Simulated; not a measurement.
# NaFeN (P6_3mc): converging the G0W0 gap, part 2 of 2

Aim: see how the G0W0 gap of NaFeN (P6_3mc) on PBE moves with empty bands and screening cutoff, and what each rung costs.

G0W0 on PBE, plane waves, PAW; PAW set soft_1. Known limits of the many-body steps: not at the basis limit; no spin polarisation; d states lean on the start; coarse k mesh.

So far. Step 4 (589 empty bands, screening to 230 eV): Against the run with 6×6×2 mesh, 273 empty bands, screening to 138 eV, PAW set soft_1 files, the gap moves by −0.08 eV.

In doubt: one-shot GW on d or f shells is unsure (steps 2, 3, 4, 5, 6), so the values of those runs are not to be relied on.

**5. Changing the frequency model: 6×6×2 mesh, 589 empty bands, screening to 230 eV, plasmon pole, PAW set soft_1 files**

A plasmon pole stands in for the full frequency dependence of the screening; this run shows what that costs in accuracy.

Contents of input.yaml:

```yaml
crystal:
  lattice:
    - [2.9791986867, 0.0, 0.0]
    - [-1.4895993434, 2.5800617456, 0.0]
    - [0.0, 0.0, 9.67759076]
  atoms:
    - { symbol: Na, position: [0.66666667, 0.33333333, 0.76069016] }
    - { symbol: Na, position: [0.33333333, 0.66666667, 0.26069016] }
    - { symbol: Fe, position: [0.0, 0.0, 0.51816637] }
    - { symbol: Fe, position: [0.0, 0.0, 0.01816637] }
    - { symbol: "N", position: [0.33333333, 0.66666667, 0.56578347] }
    - { symbol: "N", position: [0.66666667, 0.33333333, 0.06578347] }
kpoints:
  mp_grid: { grid: [6, 6, 2] }
hamiltonian:
  xc: pbe
  pseudopotentials: { kind: paw, paw: { folder: soft_1 } }
scf:
  occupations: { method: fixed }
gw:
  n_empty_bands: 589
  ecut_chi: 230.0
  qp_bands: [v2, c2]
  qp_kpoints: band_edges
  screening: { model: godby_needs }
```

On the command line:

```bash
$ dft run input.yaml --threads 3 --pin off --max-ram 92160MiB --backend cuda --events-out ev --progress --plain --runs-dir out --devices 1 --max-vram 13GiB
```

Numbers of over 12 decimals in the logs are rounded to 6 here.

What it wrote:

```text
GPUs: using 1 of 1 available (devices: 1).
[...]
GPU FFT provider: cuFFT
GPU libraries: cuBLAS 13.8.2, cuFFT 12.4.0, cuSOLVER 12.3.4
Crystal: 6 atoms, lattice volume = 74.387 Å³
Basis set: ecut = 420 eV, 1401 PW (Γ)
Bands: 36, of which v1, the nominal top of the filled ones, is band 30 counted from 1 (29 counted from 0)
Symmetry: 12 space group operations
[...]
k-points: 14 of 72
[...]
1    32     12.0136   -18.6657    -3.3743   -22.6242  0.7368    12.5997    12.5978  root
[...]
13    29      9.5778   -29.9869     3.6858   -26.9029  0.7076    10.1774    10.1795  root
    13    30      9.5778   -29.9869     3.6858   -26.9029  0.7076    10.1774    10.1795  root
    13    31     10.2607   -24.8420    -3.5778   -29.3675  0.7019    11.2130    11.2084  root
    13    32     10.2607   -24.8420    -3.5778   -29.3675  0.7019    11.2130    11.2084  root
[key lines of the parts left out:]
SCF converged after 10 iterations
Free energy (F): -12702.303056 eV
Fermi energy:    9.924069 eV
```

The job ended after 62 s (1 × NVIDIA H100 80GB HBM3 (shared by 6 runs) with 3 threads of AMD EPYC 7R13 (Zen 3), shared host; peak memory 3.7 GiB).

Numbers from this step:

| Item | Value |
| --- | --- |
| bands summed | 619 |
| plasmon-pole fit frequency | 33.35 eV |
| RPA ε∞ on this mesh (eigenvalues) | 6.035, 33.30, 33.30 |
| plane waves in the screening matrix | 611 |
| G0W0 gap on the mesh | 0.7659 eV |
| k of the valence top | 0.1667, 0.1667, 0 |
| k of the conduction bottom | 0.3333, 0.3333, 0 |
| starting gap on the mesh | 0.3366 eV |
| least direct G0W0 gap on the computed points | 1.025 eV |

Against the run with 6×6×2 mesh, 589 empty bands, screening to 230 eV, PAW set soft_1 files, the gap moves by +0.14 eV.

**6. Changing the files and raising the bands: 6×6×2 mesh, 873 empty bands, screening to 299 eV, hard PAW files**

Other atomic data (hard PAW) test the pseudisation: the cutoff goes from 420 to 870 eV, with the same valence electrons. Bands and screening cutoff change too, so the step is no clean test of the files.

This step: G0W0 on PBE, plane waves, PAW.

input.yaml: that of step 5 with these lines changed.

```diff
@@ -16,3 +16,3 @@
   xc: pbe
-  pseudopotentials: { kind: paw, paw: { folder: soft_1 } }
+  pseudopotentials: { kind: paw, source: dft }
 scf:
@@ -20,6 +20,6 @@
 gw:
-  n_empty_bands: 589
-  ecut_chi: 230.0
+  n_empty_bands: 873
+  ecut_chi: 299.0
   qp_bands: [v2, c2]
   qp_kpoints: band_edges
-  screening: { model: godby_needs }
+  screening: { model: contour_deformation }
```

What it wrote:

```text
GPUs: using 1 of 1 available (devices: 1).
[...]
GPU FFT provider: cuFFT
GPU libraries: cuBLAS 13.8.2, cuFFT 12.4.0, cuSOLVER 12.3.4
Crystal: 6 atoms, lattice volume = 74.387 Å³
Basis set: ecut = 870 eV, 4313 PW (Γ)
Bands: 36, of which v1, the nominal top of the filled ones, is band 30 counted from 1 (29 counted from 0)
Symmetry: 12 space group operations
[...]
k-points: 14 of 72
[...]
12    32     10.3043   -24.8121    -4.0442   -29.3280  0.6058    10.7898    10.7760  root
    13    29      9.6191   -30.0105     3.3464   -26.9122  0.5953     9.8638     9.8672  root ?
    13    30      9.6191   -30.0105     3.3464   -26.9122  0.5953     9.8638     9.8672  root ?
    13    31     10.3039   -24.8344    -4.0348   -29.3413  0.6057    10.7898    10.7759  root
    13    32     10.3039   -24.8344    -4.0348   -29.3413  0.6057    10.7898    10.7759  root
[key lines of the parts left out:]
SCF converged after 10 iterations
Free energy (F): -12707.067860 eV
Fermi energy:    9.965890 eV
```

The job ended after 2.6 min (1 × NVIDIA H100 80GB HBM3 (shared by 6 runs) with 3 threads; peak memory 4.2 GiB; 4 min of CPU time).

This step gave:

* bands summed: 903
* RPA ε∞ on this mesh (eigenvalues): 6.047, 33.07, 33.07
* plane waves in the screening matrix: 873
* G0W0 gap on the mesh: 0.6338 eV
* k of the valence top: 0.1667, 0.1667, 0
* k of the conduction bottom: 0.3333, 0.3333, -0.5
* starting gap on the mesh: 0.3380 eV
* least direct G0W0 gap on the computed points: 0.9066 eV

Against the run with 6×6×2 mesh, 589 empty bands, screening to 230 eV, PAW set soft_1 files, the gap moves by +0.013 eV.

**7. Side by side**

Times are wall times on 1 × NVIDIA H100 80GB HBM3 (shared by 6 runs) with 3 threads of AMD EPYC 7R13 (Zen 3), shared host, good to a factor of about two.

```tsv
mesh	files	frequency	bands summed	cutoff (eV)	start (eV)	G0W0 (eV)	time	host memory (GiB)
6×6×2	PAW set soft_1	contour deformation	126	69	0.337	0.767	20 s	1.1
6×6×2	PAW set soft_1	contour deformation	303	138	0.337	0.704	23 s	1.4
6×6×2	PAW set soft_1	contour deformation	619	230	0.337	0.621	68 s	2.2
6×6×2	PAW set soft_1	plasmon pole	619	230	0.337	0.766	62 s	3.7
6×6×2	hard PAW	contour deformation	903	299	0.338	0.634	2.6 min	4.2
```

The parts of the quasiparticle energy at the two band edges (eV; QP = start + Σx + Σc − Vxc):

```tsv
run	edge	start	Σx	Σc	Vxc	Z	QP
126 bands	valence top	9.92	-27.52	2.52	-25.70	0.64	10.63
126 bands	conduction bottom	10.26	-24.84	-3.39	-29.37	0.63	11.40
303 bands	valence top	9.92	-27.52	2.29	-25.70	0.63	10.39
303 bands	conduction bottom	10.26	-24.82	-3.70	-29.35	0.62	11.10
619 bands	valence top	9.92	-27.52	2.18	-25.70	0.62	10.28
619 bands	conduction bottom	10.26	-24.84	-3.88	-29.37	0.61	10.90
```

**8. Summary of results**

| Item | Value |
| --- | --- |
| 126 bands, 69 eV | 0.767 eV |
| 303 bands, 138 eV | 0.704 eV |
| 619 bands, 230 eV | 0.621 eV |
| mesh and start | 6×6×2, PBE |

**Reading.** From 126 to 619 bands the gap moves by −0.15 eV while the time grows 3.5-fold. Σc changes by −0.35 eV at the valence top and −0.49 eV at the conduction bottom, so the levels themselves move more than the gap between them. The plasmon-pole model gives +0.14 eV against contour deformation, 51 % of the correction, and saved no time in this program. With hard PAW files and 903 bands the gap is 0.63 eV. The 6×6×2 mesh is coarse for this cell (its supercell is 18 Å along the shortest edge). The RPA ε∞ on it, from the PBE start, is 6.03 and 33.30; such meshes misread the long-range screening, most where the gap is narrow. The runs have no spin polarisation. For a closed low-spin shell that is the natural state; where a d or f shell is open it is a constraint, and the gap is then not the crystal's own. With d states at the gap, one-shot GW leans hard on its start. The program marks a band-edge row as in doubt, so the gap is less sure than its digits.

[Paths, hosts, dates, memory and timing lines, banners, echoed tables and standing remarks are left out of the program output.]

[Logs are printed without paths, hosts, clocks, repeated set-up lines and the standing remarks that a program may print on its own settings, such as how far it seeks lower states.]

[Runs of the session that timed out or met a known fault of the program may be left out.]

[Cells called generated may have been cut or substituted from an entry of the Crystallography Open Database or the Materials Project.]

[Hosts, paths, dates, database ids (printed as entryN), source tags and the programs' standing remarks are cut or masked in the printed files.]
